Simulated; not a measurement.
# Y_Ga in GaN (F-43m), charge −1, part 2 of 2

Wanted: the geometry of Y_Ga at charge −1 in GaN (F-43m), and the states that it brings. We take a cell of 54 host atoms with 1 Ga taken out and 1 Y put in.

Plane-wave PAW DFT, r2SCAN; relaxation and single points of a defect supercell at fixed charge in a uniform background.

So far: The starting structure; Relaxation, r2SCAN.

## Step 3: Single point on the relaxed structure

Level of this step: plane-wave PAW DFT, r2SCAN; single point of a charged defect supercell on the structure relaxed with r2SCAN; PAW set soft_1.

This run also reports how far each state near the gap is spread, and the spin density at the nuclei.

File qm1_M1.point/input.yaml:

```yaml
crystal:
  checkpoint: "../qm1_M1.relax.run"
  host: checkpoint
total_charge: -1
basis:
  ecutwfc: 500
  xc_grid: 2
hamiltonian:
  xc: r2scan
  pseudopotentials: { kind: paw, paw: { folder: soft_1 } }
kpoints:
  mp_grid: { grid: [2, 2, 2], shift: [0.5, 0.5, 0.5] }
magnetization:
  spin_polarized: true
  initial_magnetization: 1
  spin_locking: { lock_magnetization: hard }
scf:
  occupations: { method: fixed }
  max_iter: 100
output:
  forces: true
  eigenvalues: true
  charged_corrections:
    epsilon: 6.0
    static_epsilon: 10.56
    defect_position: [0.333333, 0.666667, 0.666667]
  eigenstates: { localisation: true }
  populations: true
  efg: {}
  band_densities: [{ bands: [v1, v1] }, { bands: [c1, c1] }]
  write_density: true
  write_potential: true
  volumetric_format: npy
checkpoint:
  read: "../qm1_M1.relax.run"
  write: "../qm1_M1.point.run"
  compress: false
  write_wavefunctions: false
  write_every: 100000
```

The run is started by

```bash
dft run input.yaml --threads 4 --pin off --max-ram 7536MiB --backend cpu --events-out ev --progress --plain --runs-dir out
```

Numbers of over 12 decimals in the logs are rounded to 6 here.

Log:

```text
[...]
crystal.checkpoint: the structure is that of <dir>, a `relax` run, at its step 6: its result, under r2scan at a charge of -1 e; 54 atoms read, 0 with a starting moment; crystal.structure_sha256 for this input is
Y: output.efg is read without spin–orbit coupling, which moves field gradients at and beside such atoms by some per cent and up to a factor of two; PAW files take it under magnetization.noncollinear and magnetization.spin_orbit
[...]
Crystal: 54 atoms, lattice volume = 614.353 Å³
Basis set: ecut = 500 eV, 15593 PW (Γ), exchange–correlation on 144×144×144 points (8 copies of the dense FFT grid, shifted against one another)
Bands: 297, of which v1, the nominal top of the filled ones, is band 243 counted from 1 (242 counted from 0)
Symmetry: 1 space group operations
[...]
k-points: 4 of 8 (time reversal used)
[...]
Stability of the state it starts from, as read at its close in the collinear treatment: not read, because the mixer in use, unlike msr1, does not test its closes by its own steps (another_mixer); its run was given moments
Starting moments: Σ|m| = 1 μB on 54 of 54 sites; this step starts from the density that it was given
[...]
SCF iter   1: F=—  HF=-112818.844361 eV  |F-HF|=—  |Δ(HF+E_count)|=         —  Δρ=4.90e-7 (↑4.70e-7 ↓4.90e-7)  dr2=3.44e-9  dr2_τ=3.86e-11  dr2_m=1.12e-11  M=1.000 μB ∫|m|=1.076 μB  β_m=1.20  ethr=2.25e-12  ⟨swp⟩=3.0  Hψ=5854  notcnv=0
[...]
SCF iter   2: F=-112818.844361 eV  HF=-112818.844361 eV  |F-HF|=1.69e-9  |Δ(HF+E_count)|=   1.34e-9  Δρ=3.62e-7 (↑3.62e-7 ↓3.60e-7)  dr2=2.09e-9  dr2_τ=2.22e-11  dr2_m=5.61e-13  M=1.000 μB ∫|m|=1.076 μB  ethr=1.00e-12  ⟨swp⟩=5.0  Hψ=10156  notcnv=0
SCF 1 converged in 2 iterations: F = -112818.844361 eV  dr2 = 2.09e-9
[...]
this state was not tested for a lower state beside it, because the mixer in use, unlike msr1, does not test its closes by its own steps (another_mixer; see scf.mixing.algorithm and scf.lower_state_search)
SCF converged after 2 iterations
Magnetization: 1.0000 μB (243.0000 up, 242.0000 down)
Absolute magnetization: 1.0377 μB (∫|ρ↑−ρ↓|, with the PAW one-centre terms)
[...]
Per-site moments (μB) at R_I (Å): [(0.00312258, 0.803555), (0.022127, 0.803050), (0.00346078, 0.803577), [... 51 left out ...]
Free energy (F): -112818.844361 eV
[...]
Internal energy: -112818.844361 eV  (E = F + TS)
E sigma→0 (E₀):  -112818.844361 eV
Fermi energy:    13.024484 (↑ 13.484317, ↓ 9.600843) eV
[...]
--- Forces (eV/Å), atoms counted from 1 ---
  atom   1  Ga    -0.00078321    -0.00169998     0.00200635
  atom   2  N      0.00092799     0.00099517    -0.00146594
  [... 15 atoms left out ...]
  atom  18  N     -0.00118763     0.00039857    -0.00152166
  [... 2 atoms left out ...]
  atom  21  Ga     0.00138757    -0.00115007     0.00055975
  [... 1 atom left out ...]
  atom  23  Ga     0.00103163    -0.00126495     0.00049089
  [... 6 atoms left out ...]
  atom  30  N      0.00069719     0.00027088    -0.00232645
  atom  31  Ga    -0.00050375     0.00015195     0.00194152
  [... 2 atoms left out ...]
  atom  34  N      0.00000064     0.00144654    -0.00153006
  atom  35  Y     -0.00031414    -0.00080130     0.00046384
  atom  36  N      0.00039153     0.00068885    -0.00202527
  [... 14 atoms left out ...]
  atom  51  Ga     0.00012535    -0.00015727     0.00021388
  [... 1 atom left out ...]
  atom  53  Ga    -0.00014271     0.00121950     0.00207356
  [... 1 atom left out ...]
  max |Σ_I F_I| component: 3.26e-3 eV/Å
--- PAW observables at the nuclei: V_zz in 10²¹ V/m², potentials from the cell's mean, atoms counted from 1 ---
  [... 34 lines on atoms farther from the defect left out ...]
  atom  18  N  V_zz =    -5.563309   η = 0.0313   by run symmetry: allowed
            electrostatic potential = -518.998871 V   contact ρ = 1412.518058 e/Å³   contact ρ_s (e/Å³): all electrons +0.444159, valence +0.443680
  [... 4 lines on atoms farther from the defect left out ...]
  atom  21  Ga V_zz =    +2.015825   η = 0.9033   by run symmetry: allowed
[...]
atom  23  Ga V_zz =    +1.939407   η = 0.8616   by run symmetry: allowed
[...]
atom  30  N  V_zz =    -5.562866   η = 0.0314   by run symmetry: allowed
[...]
atom  31  Ga V_zz =    +1.929523   η = 0.8712   by run symmetry: allowed
[...]
atom  34  N  V_zz =    -5.562390   η = 0.0314   by run symmetry: allowed
[...]
atom  35  Y  V_zz =    +0.524187   η = 0.0384   by run symmetry: allowed
[...]
atom  36  N  V_zz =    -5.414877   η = 0.0002   by run symmetry: allowed
[...]
atom  51  Ga V_zz =    +2.012001   η = 0.9089   by run symmetry: allowed
[...]
atom  53  Ga V_zz =    +1.934793   η = 0.8643   by run symmetry: allowed
[...]
--- Charged-cell corrections in eV (Makov–Payne, q = -1.000 e, ε = 6.000 of the electrons, 10.560 with the ions) ---
[...]
E_corr1          = +0.407697  (monopole, q²α_M/2εL)
  F Makov-Payne    = n/a  (the rows are of the electrons' constant alone; dft place-levels tells what screens the charge)
[...]
--- Band table (eV; the first three rows and the last of 8) ---
[...]
[... further k-points left out ...]
--- Löwdin populations: 54 sites ---
  site symbol       q [e]    m [muB]
     0     Ga     12.1917     0.0177
     1      N      5.8184     0.0266
  [... 15 atoms left out ...]
    17      N      5.8168     0.0190
  [... 2 atoms left out ...]
    20     Ga     12.2012     0.0149
  [... 1 atom left out ...]
    22     Ga     12.1997     0.0133
  [... 6 atoms left out ...]
    29      N      5.8168     0.0190
    30     Ga     12.1997     0.0133
  [... 2 atoms left out ...]
    33      N      5.8168     0.0190
    34      Y     10.0414     0.0328
    35      N      5.8178     0.0188
  [... 14 atoms left out ...]
    50     Ga     12.2012     0.0149
  [... 1 atom left out ...]
    52     Ga     12.1997     0.0133
  [... 1 atom left out ...]
  spilling = 0.001747 (of n_electrons = 485.000000)
--- Band densities, each state counted as filled ---
  window                                       electrons  max residual (eV)  cut levels
  bands: [v1, v1]                    1.000000 + 1.000000             6.2e-6           0
  bands: [c1, c1]                    1.000000 + 1.000000             9.6e-6           0
```

Wall time 2.3 min (4 threads of Arm Neoverse V1, shared host); peak memory 4.8 GiB; 8.4 min of CPU time.

From eigenstates.tsv, first k-point; energies on the run's zero. The participation number counts the atoms that a state is spread over, of 54; bands count from 0.

```csv
spin,band,energy (eV),occupation,participation,largest share on,share
down,236,9.036,1.00,27.1,N12,0.08
down,237,9.215,1.00,6.8,N36,0.35
down,238,9.302,1.00,16.8,N34,0.17
down,239,9.303,1.00,16.8,N18,0.17
down,240,9.601,1.00,35.3,N24,0.04
down,241,9.601,1.00,35.3,N32,0.04
down,242,12.565,0.00,52.5,N4,0.02
down,243,14.058,0.00,42.8,Y35,0.07
down,244,14.243,0.00,43.7,Y35,0.07
down,245,14.244,0.00,43.7,Y35,0.07
down,246,14.369,0.00,50.2,N10,0.03
up,237,9.188,1.00,6.7,N36,0.35
up,238,9.270,1.00,16.8,N34,0.17
up,239,9.270,1.00,16.8,N18,0.17
up,240,9.564,1.00,35.2,N24,0.04
up,241,9.564,1.00,35.2,N32,0.04
up,242,12.487,1.00,52.5,N4,0.02
up,243,13.972,0.00,42.0,Y35,0.07
up,244,14.173,0.00,42.6,Y35,0.07
up,245,14.174,0.00,42.6,Y35,0.07
up,246,14.298,0.00,50.2,N10,0.03
up,247,14.677,0.00,44.2,Y35,0.06
```

Löwdin populations of the atoms near the centre, and their excess over far atoms of the same element, which can also hold differences between inequivalent host sites (the log counts sites from 0):

```csv
atom,distance from the centre (Å),electrons,excess
Y35,0.01,10.041,-
N36,2.15,5.818,-0.001
N34,2.16,5.817,-0.002
N30,2.16,5.817,-0.002
N18,2.16,5.817,-0.002
Ga23,3.21,12.200,0.013
Ga53,3.21,12.200,0.013
Ga21,3.22,12.201,0.015
```

The atoms' spheres hold 0.55 of the 1 μB, none over 0.03 μB.

Contact couplings A = (2/3) μ0 ge μB gN μN ρs / (2S h), for each element's most abundant magnetic isotope:

```csv
atom,isotope,distance from the centre (Å),contact spin density (e/Å³),A (MHz)
Ga9,69Ga,5.51,1.27,201.7
Ga11,69Ga,5.51,1.12,179.0
Ga15,69Ga,5.51,1.12,179.0
Ga27,69Ga,5.51,1.12,178.9
Ga45,69Ga,4.50,1.03,164.6
Ga3,69Ga,4.50,1.03,164.6
Ga7,69Ga,4.50,1.03,164.6
Ga1,69Ga,4.50,0.913,145.5
Ga43,69Ga,4.50,0.913,145.5
Ga39,69Ga,4.50,0.913,145.5
```

Spin density in the ac plane at fractional y = 0.667, through the centre, with atoms of Ga and Y within 0.45 Å of it.

Ten even steps from '0' (-1.09 × 1e-2 e/Å³) to '9' (0.77 × 1e-2 e/Å³), each cell a mean:
```
457877776456666666356666666
667888887666666666666666666
666778877655666666656666666
666567777656666666556666666
667656666656766666567765666
666665666656666666656765566
665555676665555665555665565
266666676666666664256555553
357877665665667776456666665
667888776676677887666666666
556678876666667887655666666
566667887655567887656656666
568866787656656787668965676
668975688656766788657986677
665665666666676666665676565
056555663256666663256555662
257666665356666666346666676
666766666556666666656666677
555666666555566666555666666
566656666556656666566556666
569965666567766666567765666
667975666656766666656765666
665665665555665665665665555
266666663256555663256655553
```
Columns run along a (9.5 Å), rows up along c (9.5 Å). Atoms in or near the plane, at fractional coordinates: Ga at (0.00, 0.00), Ga at (0.00, 0.33), Ga at (0.00, 0.67), Ga at (0.33, 0.00), Ga at (0.33, 0.33), Y at (0.33, 0.67), Ga at (0.67, 0.00), Ga at (0.67, 0.33), Ga at (0.67, 0.67).

Electrostatic potential energy in the ac plane at fractional y = 0.667, through the centre, with atoms of Ga and Y within 0.45 Å of it. With pseudopotentials it is smooth inside the atoms' cores, unlike the true potential.

Values in eV, 13 rows by 16 columns, each cell a mean:
```
 31   6   9  11   6  27  19   5  12   6  21  30   3  11   9  12
  6   6  10  11  10   8   5   8  12  12   9   6   6  11  12  11
  9   5  10   5  -2   4   9   5  10   6   7   9   1   9   7   6
 17   7  10  -2 -15 -15  -5   9   9   7  31  12   5   8   4  29
 43   7  10   6 -12 -15 -15   0  10   5  33  38   4  11   6  26
  7   4  10  11   6  -6 -10   1  10  11   7   7   4  11  12   7
 11   5   9  11   9  10   9  10  11   9  11   9   4  11  10  10
  8   4   4   5   8  10   7   5   8   4  13   6   3   7   3  14
 44   7  10   7  20  48  17   8  10   7  44  33   5  11   5  35
 17   5   8  12   6  16  13   5  12   9  10  19   3  10  11   6
 10   6  11  12  11  10   6   9  12  12  11   8   7  11  11  11
  7   2   4   6   5   6   5   0   8   4   6   7   0   7   4   7
 32   5  10   6  23  43  12   8   9  10  43  21   6  10   5  39
```
Columns run along a (9.5 Å; values clipped at the 3rd and 97th percentile), rows up along c (9.5 Å). Atoms in or near the plane, at fractional coordinates: Ga at (0.00, 0.00), Ga at (0.00, 0.33), Ga at (0.00, 0.67), Ga at (0.33, 0.00), Ga at (0.33, 0.33), Y at (0.33, 0.67), Ga at (0.67, 0.00), Ga at (0.67, 0.33), Ga at (0.67, 0.67).

Valence density in the ac plane at fractional y = 0.667, through the centre, with atoms of Ga and Y within 0.45 Å of it. It is the smooth field of the valence electrons, not physical close to the nuclei.

Ten steps, logarithmic in the rise over the least value, from '0' (0 e/Å³) to '9' (37 e/Å³), each cell a mean:
```
863100025873100026873100026
332000001332100001342100001
111100000111100000111100000
122100000012210000112110000
122210010012221000122221000
122211233211221122112221122
521111344431111246522221246
962101244443101148962111159
863000134454100025873100026
332000013443100001332100001
111100000122100000111100000
112110000011100000112110000
122211000112210000122221000
112221111112221111112221122
521221246421221246521221246
962111159962111148962111159
873100026973100026973100026
342100001442100001442100001
111100000111100000111100000
112110000112110000112110000
122221000122221000122221000
112221122112221122112221122
521221247622221246521221257
962111149962111159962111159
```
Columns run along a (9.5 Å), rows up along c (9.5 Å). Atoms in or near the plane, at fractional coordinates: Ga at (0.00, 0.00), Ga at (0.00, 0.33), Ga at (0.00, 0.67), Ga at (0.33, 0.00), Ga at (0.33, 0.33), Y at (0.33, 0.67), Ga at (0.67, 0.00), Ga at (0.67, 0.33), Ga at (0.67, 0.67).

From the caveats of place-levels on the r2SCAN run of this state at a 2×2×2 shifted mesh, each cut to its opening words:

- charge −1 (1 μB): it parts from the run at its places by a charge that spreads by about 2.7 Å along one vector (1.3 Å or more is wide), by its potential at epsilon 6, taken for [...]
- charge −1 (1 μB): a band-filling correction moves a carrier to the host's band edge, which changes its energy by -1.505 eV
- charge −1 (1 μB): its alignment with the host at atomic sites is doubtful: the mean over the far sites moves by +0.0628 eV from their farther parts to their nearer, more than [...]
- charge −1 (1 μB): flagged: stability check not made

## Step 4: Results

* charge: −1
* total moment: 1.00 μB, locked in the input
* energy gained in the first finished relaxation of this state as set up: 3.56 eV, from the randomly displaced start
* largest displacement from the ideal sites: 0.21 Å
* neighbours of Y35: N 2.16, N 2.16, N 2.16, N 2.16, Ga 3.21, Ga 3.21, Ga 3.21, Ga 3.22, Ga 3.22, Ga 3.22, Ga 3.22, Ga 3.22, Ga 3.22, Ga 3.22 Å
* move of Y35 off its site: 0.01 Å
* states at the filling edge: highest filled above lowest empty

What this shows: At charge −1 the cell relaxes by 3.56 eV from its start (a figure that depends in part on that start) in its first finished relaxation; after the last one (r2SCAN) atoms stand up to 0.21 Å from the ideal sites. place-levels (r2SCAN) holds charge −1 at 1 μB, and puts (0/−1) at 2.20 eV (with band filling) above the valence top, with a gap of 2.17 eV. The energy fell by 3.557 eV from the randomly displaced start; against the sites as typed, N18 ends farthest off, by 0.21 Å, once the mean shift is taken out. Against a neutral run at the same places, place-levels reads the difference in charge as wide (2.71 Å where it is widest against the cell, wide from 1.35 Å); the carrier so read can be that of either run. Under r2SCAN at a 2×2×2 shifted mesh, the highest filled level lies above the lowest empty one, over k-points or spin channels, which fixed occupations don't describe. Under r2SCAN at a 2×2×2 shifted mesh, the place-levels run that reads this state adds a band-filling term of -1.51 eV, which it does where it finds carriers beyond a band edge of the host. Under r2SCAN the spin or a carrier reads as spread out; as far as it is, those hyperfine couplings shrink as the cell grows and aren't those of a centre alone. What this leaves open: r2SCAN makes the gap too small and tends to spread out bound carriers.

[Logs are printed without paths, hosts, clocks, repeated set-up lines and the standing remarks that a program may print on its own settings, such as how far it seeks lower states.]

[Hosts, paths, dates, database ids (printed as entryN), source tags and the programs' standing remarks are cut or masked in the printed files.]

[A defect's name tells the site on which it was built; relaxed atoms can leave that site.]

[For some hosts the program warned that the k-mesh of the response run may be too coarse for force constants and the static dielectric constant; such warnings are not shown here.]
